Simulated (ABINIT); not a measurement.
Entries from a set of simulations; values are calculated unless marked as measured.

```
Quasiparticle gap of Sr2GaSbO6 (I4/m) in ABINIT
1.0
    -2.79729    2.79729    4.05299
     2.79729   -2.79729    4.05299
     2.79729    2.79729   -4.05299
Sr Ga Sb O
2 1 1 6
Direct
  0.75000 0.25000 0.50000
  0.25000 0.75000 0.50000
  0.00000 0.00000 0.00000
  0.50000 0.50000 0.00000
  0.79195 0.70861 0.50056
  0.29139 0.79195 0.08333
  0.70861 0.20805 0.91667
  0.20805 0.29139 0.49944
  0.74791 0.74791 0.00000
  0.25209 0.25209 0.00000
# method: RPA screening on PBEsol with spin-orbit coupling, plane waves, norm-conserving pseudopotentials (and 2 further levels or steps)
# program: ABINIT 10.8.3
# settings of one run: cutoff 45 Ha, PseudoDojo fully relativistic 0.4 stringent, norm-conserving, potential set dojo-fr-pbesol-0.4-stringent, ngkpt (2, 2, 2), nband 224, ecuteps 3.6 Ha, shiftk (0, 0, 0), symchi 1, awtr 1, frequency ppm, 2×2×2 k-mesh
# notes: The program’s warnings: Neglecting <n,k|[Vnl,iqr]|m,k> and nproc spkpt=  >= nkpt= * nsppol=. The cell and positions are those that the Materials Project relaxed with its own functionals (PBE, PBE+U or r2SCAN), kept fixed. Limits: screening head approximate. Only 1 of the mesh’s irreducible points was corrected, so a valley elsewhere could overtake. Bands and cutoff are finite, so the gap is not at the basis limit. The miss can reach some tenths of an eV and take either sign; the mesh is an error of its own. The 2×2×2 mesh is coarse for this cell, which bears on the long-range parts of exchange and screening.
# PBEsol gap: 1.24 eV, direct
# G0W0 gap on the mesh: 2.62 eV
# GW settings: 2×2×2 mesh, 224 bands, screening to 98 eV, Godby-Needs plasmon pole
# known limits: not at the basis limit; screening head approximate; coarse k mesh
```

Wall times in the study that this comes from, which may hold more runs than are used here (ABINIT, PBEsol, spin-orbit, Sr2GaSbO6, 10 atoms, cutoff 45 Ha), on shared hosts:

| run | k-mesh | bands | screening cutoff | frequencies | hardware | wall time |
| --- | --- | --- | --- | --- | --- | --- |
| SCF | 4×4×4 | – | – | – | 14 MPI ranks of Arm Neoverse N1 | 13 min |
| states at fixed density | 2×2×2 | 246 | – | – | 4 MPI ranks × 4 threads of Arm Neoverse N1 | 6.8 min |
| screening | 2×2×2 | 224 | 3.6 Ha | plasmon pole | 16 MPI ranks of Arm Neoverse N1 | 4.6 min |
| G0W0 self-energy | 2×2×2 | 224 | 3.6 Ha | plasmon pole | 16 MPI ranks of Arm Neoverse N1 | 2.7 min |

Each time is that of one step. Some steps read the files of earlier runs, which need not all be listed here.

[Paths, hosts, dates, memory and timing lines, banners, echoed tables and standing remarks are left out of the program output.]

[Logs are printed without paths, hosts, clocks, repeated set-up lines and the standing remarks that a program may print on its own settings, such as how far it seeks lower states.]

[Runs of the session that timed out or met a known fault of the program may be left out.]

[Hosts, paths, dates, database ids (printed as entryN), source tags and the programs' standing remarks are cut or masked in the printed files.]

[G0W0 gaps are taken among the corrected bands and points alone; a level outside them can change the order at an edge.]

[Where the unnamed code stands beside ABINIT at settings called matched, ABINIT's density can come from a denser mesh and the files from another edition; pairs whose starting gaps differed by over 0.03 eV were left out, so agreement reads better than it is.]
